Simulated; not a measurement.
# Angle-resolved view of the (210) face of CsCl-type YCu (slab Y6Cu5)

Wanted: the bands by layer, the work function or ionisation potential, and valence spectra of the (210) face of CsCl-type YCu (slab Y6Cu5).

Calculated with an electronic-structure code; DFT, LDA, plane-wave PAW, default files, scalar-relativistic.

**1. Set-up**

The structure is cubic, space group Pm-3m (No. 221). Conventional cell: a = 3.458 Å, b = 3.458 Å, c = 3.458 Å, α = 90.00°, β = 90.00°, γ = 90.00°. Y has 8 Cu at 2.99 Å nearest. Cu has 8 Y at 2.99 Å nearest. Farther neighbours are not listed.

**2. The crystal that the slab is cut from**

The crystal itself, as given and without relaxation, is the reference for what the surface changes.

input.yaml

```yaml
crystal:
  lattice:
    - [3.45811539, 0.0, 0.0]
    - [0.0, 3.45811539, 0.0]
    - [0.0, 0.0, 3.45811539]
  atoms:
    - { symbol: "Y", position: [0.0, 0.0, 0.0] }
    - { symbol: Cu, position: [0.5, 0.5, 0.5] }
kpoints:
  mp_grid: { grid: [12, 12, 12] }
scf:
  occupations: { method: fermi_dirac, width: 0.05 }
  n_extra_bands: 12
hamiltonian:
  xc: lda
  pseudopotentials: { kind: paw }
output:
  forces: true
  stress: true
  dos:
    projected: true
    de: 0.05
    e_range: [-30, 12]
    nscf_kmesh: { grid: [16, 16, 16] }
```

Run with:

```sh
dft run input.yaml --threads 4 --pin off --max-ram 14336MiB --backend cpu --events-out ev --progress --plain --runs-dir out
```

Numbers of over 12 decimals in the logs are rounded to 6 here.

What it wrote:

```text
scf.n_extra_bands = 12 over 15 filled bands (N_el = 30.0): the run solves 27 bands
Engine: dft, aarch64-unknown-linux-gnu
Pseudopotentials: kind: paw
Pseudopotential: Y, paw, valence charge 11, recommended cutoff 420 eV (normal), Y.paw
Pseudopotential: Cu, paw, valence charge 19, recommended cutoff 420 eV (normal), Cu.paw
Functional definition: SPW92
  exchange = slater_x
  correlation = pw_c
Crystal: 2 atoms, lattice volume = 41.354 Å³
Basis set: ecut = 420 eV, 799 PW (Γ)
Bands: 27, of which v1, the nominal top of the filled ones, is band 15 counted from 1 (14 counted from 0)
Symmetry: 48 space group operations
Space group: Pm-3m (ITA 221), of the structure as read, at distance tolerance 3.5e-5 Å
k-points: 84 of 1728
Non-local potential: Y, projectors of the file, l = 0: 3, l = 1: 2, l = 2: 2, l = 3: 1
Non-local potential: Cu, projectors of the file, l = 0: 3, l = 1: 2, l = 2: 3, l = 3: 1
PAW form: soft (Blöchl's): semilocal exchange-correlation on the pseudo side does not see the compensation charge
PAW frozen core: Y, regenerated for the run's functional, and the local potential with it (the file was generated under x = pbe(κ = 0.804, μ = 0.219515), c = pbe(β = 0.066725))
PAW frozen core: Cu, regenerated for the run's functional, and the local potential with it (the file was generated under x = pbe(κ = 0.804, μ = 0.219515), c = pbe(β = 0.066725))
PAW one-centre angular grid: Y, 590 points (default); XC on 64 Gauss nodes
PAW one-centre angular grid: Cu, 590 points (default); XC on 64 Gauss nodes
Initial density: superposition of atomic densities (neutral atoms: chi_scale 0, normalization atom), corrected by the library's trained network
Initial wavefunctions: pseudopotential atomic-orbital guess
Functional: x = slater, c = lda
SCF iter   1: F=—  HF=-10301.694981 eV  |F-HF|=—  |Δ(HF+E_count)|=         —  Δρ=1.38e-2  dr2=3.45e-2  ethr=1.77e-3  ⟨swp⟩=5.7  Hψ=10135  notcnv=0  defer=56
preconditioner: auto → Kerker (q_TF=auto, 2.586 Å⁻¹)  [metal: Δε(μ)=0.048 eV  Ē_g=17.057 eV  σ=0.050 eV  W_gap=0.23  n_scr=18 (ndim 8)  ℏωp=25.8 eV  f_vac=0.000  D(μ)=1.08/eV (n_scr^D=6)]
SCF iter   2: F=—  HF=-10301.688535 eV  |F-HF|=—  |Δ(HF+E_count)|=   6.45e-3  Δρ=2.82e-3  dr2=1.30e-3  ethr=1.15e-4  ⟨swp⟩=2.0  Hψ=4068  notcnv=0  defer=317
SCF iter   3: F=—  HF=-10301.688250 eV  |F-HF|=—  |Δ(HF+E_count)|=   2.85e-4  Δρ=1.84e-3  dr2=5.34e-4  ethr=4.33e-6  ⟨swp⟩=1.3  Hψ=2013  notcnv=0  defer=317
SCF iter   4: F=—  HF=-10301.688080 eV  |F-HF|=—  |Δ(HF+E_count)|=   1.70e-4  Δρ=1.86e-4  dr2=1.80e-5  ethr=1.78e-6  ⟨swp⟩=2.0  Hψ=2103  notcnv=0  defer=317
SCF iter   5: F=—  HF=-10301.688079 eV  |F-HF|=—  |Δ(HF+E_count)|=   5.86e-8  Δρ=8.17e-5  dr2=3.63e-6  ethr=5.98e-8  ⟨swp⟩=2.4  Hψ=2706  notcnv=0  defer=317
SCF iter   6: F=—  HF=-10301.688079 eV  |F-HF|=—  |Δ(HF+E_count)|=   8.88e-8  Δρ=8.57e-6  dr2=1.88e-8  ethr=3.33e-10  ⟨swp⟩=7.6  Hψ=10442  notcnv=0
SCF iter   7: F=-10301.688079 eV  HF=-10301.688079 eV  |F-HF|=4.59e-9  |Δ(HF+E_count)|=   4.11e-9  Δρ=3.72e-6  dr2=4.09e-9  ethr=6.25e-11  ⟨swp⟩=4.0  Hψ=5505  notcnv=0
SCF 1 converged in 7 iterations: F = -10301.688079 eV  dr2 = 4.09e-9
  greatest PAW one-centre occupation: 1.000 electrons in one spin orbital (limit 2), on the Cu atom at site 1 (counted from 0), in its partial waves of l = 0
NSCF: frozen V_eff on 165 k-points
SCF converged after 7 iterations
Free energy (F): -10301.688079 eV
Harris-Foulkes:  -10301.688079 eV  (|F-HF|=4.59e-9)
Internal energy: -10301.678262 eV  (E = F + TS)
E sigma→0 (E₀):  -10301.683170 eV
Entropy (-TS):   -0.009818 eV (-4.909 meV/atom)
Fermi energy:    12.133079 eV
--- Per-component energies (eV) ---
  E_band       = -539.802137
  E_kinetic    = 606.019598
  E_local      = -5692.136729  (includes V_loc(G=0)·N_el)
  E_nonlocal   = 445.045380
  E_hartree    = 2460.195684
  E_xc         = -260.783134
  E_vxc        = -314.051185  (∫ρ·V_xc dr)
  E_paw        = -4315.583716  (= ΣΔE_a)
  E_vpaw       = -505.075831  (= ΣTr[D̂ρ^β])
  E_aug_tail   = 0.000200  (compensation charges beyond the density's cutoff)
  E_ewald      = -3545.214791
  E_core_change = 0.779246  (= ΣΔE_core)
  E_smearing   = -0.009818  (= −TS)
  E_closure    = -0.000000  (closes the sum)
  Σ components = -10301.688079   (vs F -10301.688079, Δ=0.00e0)
--- Forces (eV/Å), atoms counted from 1 ---
  atom   1  Y     -0.00000000     0.00000000    -0.00000000
  atom   2  Cu     0.00000000    -0.00000000    -0.00000000
  max |Σ_I F_I| component: 5.32e-29 eV/Å
--- Stress (GPa, compression-positive) ---
       -5.018943      -0.000000       0.000000
        0.000000      -5.018943       0.000000
        0.000000       0.000000      -5.018943
  P = ⅓ Tr σ = -5.0189 GPa (-50.189 kbar)
--- Band table (eV; the first three rows and the last of 84) ---
  k-point 0: bands = [... 11 lower, 9.2007, 9.2007, 9.2007, 12.5661, 12.5661, 16.8608, 16.8608, 16.8608, ... 8 higher]
  k-point 1: bands = [... 11 lower, 9.1968, 9.1968, 9.2060, 12.5588, 12.5776, 16.3211, 16.3211, 16.8593, ... 8 higher]
  k-point 2: bands = [... 11 lower, 9.1864, 9.1864, 9.2205, 12.5239, 12.5379, 15.5250, 15.5250, 16.8553, ... 8 higher]
  k-point 83: bands = [... 11 lower, 9.5013, 9.5013, 10.4522, 10.4522, 10.4522, 13.5890, 18.2915, 18.2915, ... 8 higher]
```

Run time: 2.3 s. Hardware: 4 threads of Arm Neoverse V2, shared host; peak memory 0.38 GiB.

Numbers from this step:

```yaml
free_energy: -10301.6881 eV
energy_at_zero_smearing: -10301.6832 eV
smearing_term_ts: 0.009818 eV
fermi_energy: 12.13 eV
symmetry_operations: 48
pressure: -5.019 GPa
zero_of_energy: Fermi level
share_of_occupied_states_in_no_projected_shell: 0.0097 of the occupied states in the window
dos_at_the_fermi_level: 1.116 states/eV/cell
```

The DOS has structure finer than the step of the table below, so its rows give means over 1 eV, whole bins alone (the curve runs from -24.3 to 12.0 eV). Peaks (eV: height): total -22.7: 13.8, -22.4: 14.8, -3.1: 17.9, 0.6: 4.03; Cu 3d -3.1: 16.9; Y 4d 0.5: 3.31, 1.6: 2.22, 2.3: 1.63, 3.6: 2.61; Cu 4s -3.8: 0.574, -2.3: 0.408, 6.3: 0.219, 7.4: 0.377; Y 5s -3.4: 0.223, -0.5: 0.303, 6.1: 0.473, 8.5: 0.401.

* holds the states left over by the projection beside any projected weight of its own, shared among the starred shells. Table of DOS by E, zero at the Fermi level; means over each step; 7 of 8 lines; values in states/eV/cell:

| E (eV) | total | Cu 3d | Y 4d | Cu 4s | Y 5s | Y 5p* | Cu 4p* |
| --- | --- | --- | --- | --- | --- | --- | --- |
| -23 | 3.87 | 0.00759 | 0.0295 | 0.0300 | 0.0148 | 0 | 1.0e-4 |
| -22 | 2.13 | 0.00309 | 0.00777 | 0.00134 | 0.00314 | 0 | 2.4e-5 |
| -21 | 0 | 0 | 0 | 0 | 0 | 0 | 0 |
| -20 | 0 | 0 | 0 | 0 | 0 | 0 | 0 |
| -19 | 0 | 0 | 0 | 0 | 0 | 0 | 0 |
| -18 | 0 | 0 | 0 | 0 | 0 | 0 | 0 |
| -17 | 0 | 0 | 0 | 0 | 0 | 0 | 0 |
| -16 | 0 | 0 | 0 | 0 | 0 | 0 | 0 |
| -15 | 0 | 0 | 0 | 0 | 0 | 0 | 0 |
| -14 | 0 | 0 | 0 | 0 | 0 | 0 | 0 |
| -13 | 0 | 0 | 0 | 0 | 0 | 0 | 0 |
| -12 | 0 | 0 | 0 | 0 | 0 | 0 | 0 |
| -11 | 0 | 0 | 0 | 0 | 0 | 0 | 0 |
| -10 | 0 | 0 | 0 | 0 | 0 | 0 | 0 |
| -9 | 0 | 0 | 0 | 0 | 0 | 0 | 0 |
| -8 | 0 | 0 | 0 | 0 | 0 | 0 | 0 |
| -7 | 0.00104 | 0 | 0 | 4.3e-4 | 6.1e-4 | 3.4e-6 | 0 |
| -6 | 0.139 | 4.3e-4 | 0.00159 | 0.0582 | 0.0766 | 0.00234 | 1.8e-4 |
| -5 | 0.340 | 0.0122 | 0.0239 | 0.144 | 0.149 | 0.01000 | 7.4e-4 |
| -4 | 1.73 | 0.795 | 0.392 | 0.363 | 0.157 | 0.0256 | 0.00275 |
| -3 | 9.02 | 8.25 | 0.484 | 0.129 | 0.115 | 0.0326 | 0.0116 |
| -2 | 0.956 | 0.459 | 0.262 | 0.162 | 0.0544 | 0.0126 | 0.00677 |
| -1 | 1.16 | 0.117 | 0.716 | 0.0468 | 0.190 | 0.0500 | 0.0434 |
| 0 | 1.62 | 0.134 | 1.16 | 0.0373 | 0.0958 | 0.0964 | 0.0898 |
| 1 | 1.49 | 0.0677 | 1.17 | 0.0365 | 0.0117 | 0.107 | 0.101 |
| 2 | 1.84 | 0.0434 | 1.51 | 0.0485 | 0.121 | 0.0597 | 0.0565 |
| 3 | 1.74 | 0.0480 | 1.30 | 0.0689 | 0.144 | 0.0920 | 0.0900 |
| 4 | 1.73 | 0.0432 | 1.32 | 0.0520 | 0.0562 | 0.132 | 0.131 |
| 5 | 0.592 | 0.00541 | 0.261 | 0.108 | 0.0675 | 0.0750 | 0.0748 |
| 6 | 1.58 | 0.00434 | 0.630 | 0.191 | 0.255 | 0.251 | 0.250 |
| 7 | 1.04 | 0.00285 | 0.278 | 0.209 | 0.115 | 0.218 | 0.218 |
| 8 | 0.962 | 0.00207 | 0.146 | 0.169 | 0.128 | 0.259 | 0.258 |
| 9 | 1.28 | 0.00117 | 0.0930 | 0.0349 | 0.130 | 0.513 | 0.513 |
| 10 | 1.70 | 7.8e-4 | 0.0703 | 0.0247 | 0.0307 | 0.786 | 0.786 |
| 11 | 1.23 | 4.2e-4 | 0.0274 | 0.00880 | 0.0210 | 0.587 | 0.587 |

Maxima picked by a test of local sharpness, so broad peaks and shoulders can be missing; peaks within 0.45 eV of a curve's cut are left out. Valence peaks, by row:

| photon energy (eV) | binding energy (eV) | height (% of the maximum within 13 eV) | main shell | its share (%) |
| --- | --- | --- | --- | --- |
| 21.2 | 3.1 | 100 | Cu 3d | 80.38 |
| 21.2 | 0.55 | 35.29 | Y 4d | 95.72 |
| 100 | 3.1 | 100 | Cu 3d | 99.73 |
| 400 | 22.6 | 13.7 | Y 4p | 98.96 |
| 400 | 3.1 | 100 | Cu 3d | 98.78 |
| 1487 | 22.6 | 86.55 | Y 4p | 99.68 |
| 1487 | 3.1 | 100 | Cu 3d | 96.99 |
| 1487 | 0.55 | 6.525 | Y 4d | 63.87 |
| 5415 | 22.6 | 494.3 | Y 4p | 99.8 |
| 5415 | 3.1 | 100 | Cu 3d | 91.01 |
| 5415 | 0.55 | 14.5 | Y 4d | 45.35 |

The spectra weight each projected shell by its atomic cross section (Dirac–Hartree–Slater) and angular factor, for unpolarised light with the analyser at 45° from the beam. Broadening, on top of any smearing of the DOS itself: a Gaussian of 0.35 eV and a Lorentzian of 0.05 eV plus 0.03 times the binding energy (full widths), Fermi edge at 20 K. Curves are cut 10 eV under the photon energy, above any shell that the free atom's threshold puts out of reach, or at the lower edge of the window: 11.2 eV at 21.2 eV, 24.4 eV at 100 eV, 24.4 eV at 400 eV, 24.4 eV at 1486.7 eV and 24.4 eV at 5414.7 eV. Dipole terms alone, which is rough above 3 keV; no background, satellites or final-state effects.

How the area divides among the shells (%):

| shell | 21.2 eV | 100 eV | 400 eV | 1486.7 eV | 5414.7 eV |
| --- | --- | --- | --- | --- | --- |
| Y 5s | 0.1 | 0.1 | 0.2 | 0.7 | 1.9 |
| Y 4p | 0.0 | 5.3 | 16.9 | 54.5 | 83.6 |
| Y 4d | 53.1 | 1.0 | 4.2 | 4.6 | 1.9 |
| Cu 4s | 0.1 | 0.2 | 0.4 | 1.2 | 2.7 |
| Cu 3d | 46.6 | 93.4 | 78.2 | 38.9 | 9.8 |

At this lattice the functional leaves a pressure of -5.0 GPa, which narrows the bands against the functional's own equilibrium. At the Fermi level the DOS is 1.12 states/eV a cell, and on the broadened curves Y 4d holds 69 % of the total there.

**3. Relaxation**

System of this step: Y6Cu5. The cell holds 11 atoms: 6 Y and 5 Cu. Its edges and angles: a = 3.458 Å, b = 7.733 Å, c = 21.733 Å, α = 90.0°, β = 90.0°, γ = 90.0°. It derives from YCu. How the cell was made: not stoichiometric; both faces alike. Regions: L1, 1 atom (1 Y); L2, 1 atom (1 Cu); L3, 1 atom (1 Y); mid, 5 atoms (3 Cu and 2 Y); rest, 3 atoms (2 Y and 1 Cu). Vacuum lies along c.

Levels and vacuum steps follow bond lengths, so the atoms are relaxed first. 3 atoms are held to stand for the bulk.

input.yaml

```yaml
crystal:
  lattice:
    - [3.45811539, 0.0, 0.0]
    - [0.0, 7.7325810861, 0.0]
    - [0.0, 0.0, 21.7325810861]
  atoms:
    - { symbol: "Y", position: [1.0, 0.21943911, 0.677902962] }
    - { symbol: Cu, position: [0.5, 0.91943911, 0.642322369] }
    - { symbol: "Y", position: [1.0, 0.61943911, 0.606741777] }
    - { symbol: Cu, position: [0.5, 0.31943911, 0.571161185] }
    - { symbol: "Y", position: [1.0, 0.01943911, 0.535580592] }
    - { symbol: Cu, position: [0.5, 0.71943911, 0.5] }
    - { symbol: "Y", position: [1.0, 0.41943911, 0.464419408] }
    - { symbol: Cu, position: [0.5, 0.11943911, 0.428838815] }
    - { symbol: "Y", position: [1.0, 0.81943911, 0.393258223] }
    - { symbol: Cu, position: [0.5, 0.51943911, 0.357677631] }
    - { symbol: "Y", position: [1.0, 0.21943911, 0.322097038] }
kpoints:
  mp_grid: { grid: [10, 4, 1] }
scf:
  occupations: { method: fermi_dirac, width: 0.05 }
  n_extra_bands: 10
hamiltonian:
  xc: lda
  pseudopotentials: { kind: paw }
output:
  forces: true
  write_potential: true
  volumetric_format: []
relax:
  f_tol: 0.03
  max_steps: 45
  constraints: [{ sites: [4, 5, 6] }]
```

What it wrote:

```text
[...]
Crystal: 11 atoms, lattice volume = 581.133 Å³
Basis set: ecut = 420 eV, 11351 PW (Γ)
Bands: 91, of which v1, the nominal top of the filled ones, is band 81 counted from 1 (80 counted from 0)
Symmetry: 4 space group operations
[...]
k-points: 18 of 40
[...]
SCF iter   1: F=—  HF=-55249.245521 eV  |F-HF|=—  |Δ(HF+E_count)|=         —  Δρ=7.75e-3  dr2=3.35e-1  ethr=1.77e-3  ⟨swp⟩=8.2  Hψ=6548  notcnv=0
[...]
SCF iter   8: F=-55249.187542 eV  HF=-55249.187543 eV  |F-HF|=1.70e-6  |Δ(HF+E_count)|=   8.93e-6  Δρ=4.85e-5  dr2=1.43e-5  ethr=1.40e-8  ⟨swp⟩=10.4  Hψ=14396  notcnv=0
SCF 1 converged in 8 iterations: F = -55249.187542 eV  dr2 = 1.43e-5
[...]
relax step   1: F+E_penalty+E_count = -55249.18754155 eV  Δ(F+E_penalty+E_count) = +0.000e0 eV  max|allowed force component| = 8.625e-1 eV/Å  Δτ_max = 0.0000 Å  (8 SCF iters, dr2 threshold 2.25e-5 eV, accepted)
[...]
iter 1 solved again at ethr=8.58e-4 eV; its pass at ethr=3.10e-3 eV (dr2=1.38e0 eV) is discarded
[...]
SCF iter   9: F=-55249.716806 eV  HF=-55249.716812 eV  |F-HF|=6.11e-6  |Δ(HF+E_count)|=   1.50e-5  Δρ=3.75e-5  dr2=7.16e-6  ethr=2.89e-8  ⟨swp⟩=10.8  Hψ=14156  notcnv=0
SCF 2 converged in 9 iterations: F = -55249.716806 eV  dr2 = 7.16e-6
relax step   2: F+E_penalty+E_count = -55249.71680611 eV  Δ(F+E_penalty+E_count) = -5.293e-1 eV  max|allowed force component| = 4.412e-1 eV/Å  Δτ_max = 0.1948 Å  (9 SCF iters, dr2 threshold 4.65e-5 eV, accepted)
[...]
SCF iter   9: F=-55249.863435 eV  HF=-55249.863438 eV  |F-HF|=3.22e-6  |Δ(HF+E_count)|=   8.07e-7  Δρ=3.08e-5  dr2=3.79e-6  ethr=7.56e-9  ⟨swp⟩=11.7  Hψ=15385  notcnv=0
SCF 3 converged in 9 iterations: F = -55249.863435 eV  dr2 = 3.79e-6
[...]
relax step   3: F+E_penalty+E_count = -55249.86343495 eV  Δ(F+E_penalty+E_count) = -1.466e-1 eV  max|allowed force component| = 1.323e-1 eV/Å  Δτ_max = 0.1940 Å  (9 SCF iters, dr2 threshold 1.22e-5 eV, accepted)
[...]
relax step   4: F+E_penalty+E_count = -55249.87567754 eV  Δ(F+E_penalty+E_count) = -1.224e-2 eV  max|allowed force component| = 4.263e-2 eV/Å  Δτ_max = 0.0561 Å  (9 SCF iters, dr2 threshold 1.57e-6 eV, accepted)
SCF iter   1: F=—  HF=-55249.878925 eV  |F-HF|=—  |Δ(HF+E_count)|=         —  Δρ=1.12e-3  dr2=5.06e-3  ethr=7.66e-5  ⟨swp⟩=3.4  Hψ=3054  notcnv=0
[...]
SCF iter   9: F=-55249.877086 eV  HF=-55249.877086 eV  |F-HF|=8.04e-9  |Δ(HF+E_count)|=   3.36e-8  Δρ=1.71e-6  dr2=1.58e-8  ethr=6.21e-11  ⟨swp⟩=9.3  Hψ=10808  notcnv=0
SCF 5 converged in 9 iterations: F = -55249.877086 eV  dr2 = 1.58e-8
relax step   5: F+E_penalty+E_count = -55249.87708604 eV  Δ(F+E_penalty+E_count) = -1.408e-3 eV  max|allowed force component| = 9.222e-3 eV/Å  Δτ_max = 0.0160 Å  (9 SCF iters, accepted)
NSCF: frozen V_eff on 18 k-points
the search or the solves at the SCF's close seem to have found levels that the self-consistency loop had missed (the run counts 1). By its estimate they hold under 1e-12 electrons; where the run keeps them, the occupations were computed again with them
WARN: The output density's exchange-correlation potential varies sharply where the density is thin. Do not read a vacuum level from v_tot or v_xc, or from such a field of the output density. On a cell that repeats whose density bears no net charge and no dipole along the vacuum's axis use v_es (v_loc + v_h of the components); under efield.dipole_correction with no amplitude use v_es + v_field, which holds any externa [...]
SCF converged after 9 iterations
Free energy (F): -55249.877086 eV
[...]
Internal energy: -55249.822258 eV  (E = F + TS)
E sigma→0 (E₀):  -55249.849672 eV
Entropy (-TS):   -0.054828 eV (-4.984 meV/atom)
Fermi energy:    2.988607 eV
[...]
--- Forces (eV/Å), atoms counted from 1 ---
  atom   1  Y      0.00000000    -0.00049493    -0.00613916
  atom   2  Cu     0.00000000    -0.00722804    -0.00787304
  atom   3  Y      0.00000000     0.00922249    -0.00185807
  atom   4  Cu     0.00000000    -0.00562215     0.00444993
  atom   5  Y      0.00000000    -0.02853879    -0.76076151
  atom   6  Cu     0.00000000     0.00000000     0.00000000
  atom   7  Y      0.00000000     0.02853879     0.76076151
  atom   8  Cu     0.00000000     0.00562215    -0.00444993
  atom   9  Y      0.00000000    -0.00922249     0.00185807
  atom  10  Cu     0.00000000     0.00722804     0.00787304
  atom  11  Y      0.00000000     0.00049493     0.00613916
  max |Σ_I F_I| component: 1.73e-17 eV/Å
--- Band table (eV; the first three rows and the last of 18) ---
  k-point 0: bands = [... 77 lower, 1.9434, 2.6313, 3.1962, 3.2483, 3.3701, 3.3728, 3.4871, 3.6545, ... 6 higher]
  k-point 1: bands = [... 77 lower, 2.2541, 2.6775, 3.1828, 3.2538, 3.2625, 3.3230, 3.4001, 3.5638, ... 6 higher]
  k-point 2: bands = [... 77 lower, 2.6522, 2.7495, 2.9762, 3.1752, 3.2978, 3.3499, 3.3656, 3.4272, ... 6 higher]
  k-point 17: bands = [... 77 lower, 1.5663, 2.0266, 2.1361, 2.4739, 2.5327, 3.5346, 3.7677, 3.8188, ... 6 higher]
--- Relaxed structure (5 steps of the walk, 5 accepted, 0 SCFs on fresh bases) ---
  F+E_penalty+E_count = -55249.87708604 eV   max|allowed force component| = 9.222e-3 eV/Å
  atoms:
    - { symbol: Y, position: [1.0, 0.196669, 0.669045] }
    - { symbol: Cu, position: [0.5, 0.927823, 0.627164] }
    - { symbol: Y, position: [1.0, 0.622719, 0.603174] }
    - { symbol: Cu, position: [0.5, 0.326225, 0.579358] }
    - { symbol: Y, position: [1.0, 0.01943911, 0.535580592] }
    - { symbol: Cu, position: [0.5, 0.71943911, 0.5] }
    - { symbol: Y, position: [1.0, 0.41943911, 0.464419] }
    - { symbol: Cu, position: [0.5, 0.112653, 0.420642] }
    - { symbol: Y, position: [1.0, 0.816159, 0.396826] }
    - { symbol: Cu, position: [0.5, 0.511055, 0.372836] }
    - { symbol: Y, position: [1.0, 0.242209, 0.330955] }
```

The job ended after 73 s (4 threads; peak memory 1.7 GiB; 4.8 min of CPU time).

Relaxation path:

| step | energy less that of the first step (eV) | largest force component (eV/Å) |
| --- | --- | --- |
| 1 | 0.0000 | 0.8625 |
| 2 | -0.5293 | 0.4412 |
| 3 | -0.6759 | 0.1323 |
| 4 | -0.6881 | 0.0426 |
| 5 | -0.6895 | 0.0092 |

The run keeps the 4 symmetry operations that it works with, so distortions that break them were not tested.

The atoms that moved most (Å):

| atom | dx | dy | dz | length |
| --- | --- | --- | --- | --- |
| Cu10 | 0.000 | -0.065 | 0.329 | 0.336 |
| Cu2 | 0.000 | 0.065 | -0.329 | 0.336 |
| Y11 | 0.000 | 0.176 | 0.193 | 0.261 |
| Y1 | 0.000 | -0.176 | -0.193 | 0.261 |
| Cu4 | 0.000 | 0.052 | 0.178 | 0.186 |
| Cu8 | 0.000 | -0.052 | -0.178 | 0.186 |
| Y3 | 0.000 | 0.025 | -0.078 | 0.082 |
| Y9 | 0.000 | -0.025 | 0.078 | 0.082 |

Numbers from this step:

```
free energy               : -55249.8771 eV
energy at zero smearing   : -55249.8497 eV
smearing term TS          : 0.05483 eV
Fermi energy              : 2.989 eV
symmetry operations       : 4
work function, upper face : 3.283 eV
work function, lower face : 3.283 eV
```

The relaxation ends 63 meV an atom lower, with a largest force component of 0.0092 eV/Å on the free atoms.

(Part 1 of 2 ends here.)

[Logs are printed without paths, hosts, clocks, repeated set-up lines and the standing remarks that a program may print on its own settings, such as how far it seeks lower states.]

[Hosts, paths, dates, database ids (printed as entryN), source tags and the programs' standing remarks are cut or masked in the printed files.]

[Maps of the electrostatic potential energy from the program leave out the sawtooth potential of an applied field or a dipole correction, so their vacuum need not be flat; work functions include it.]
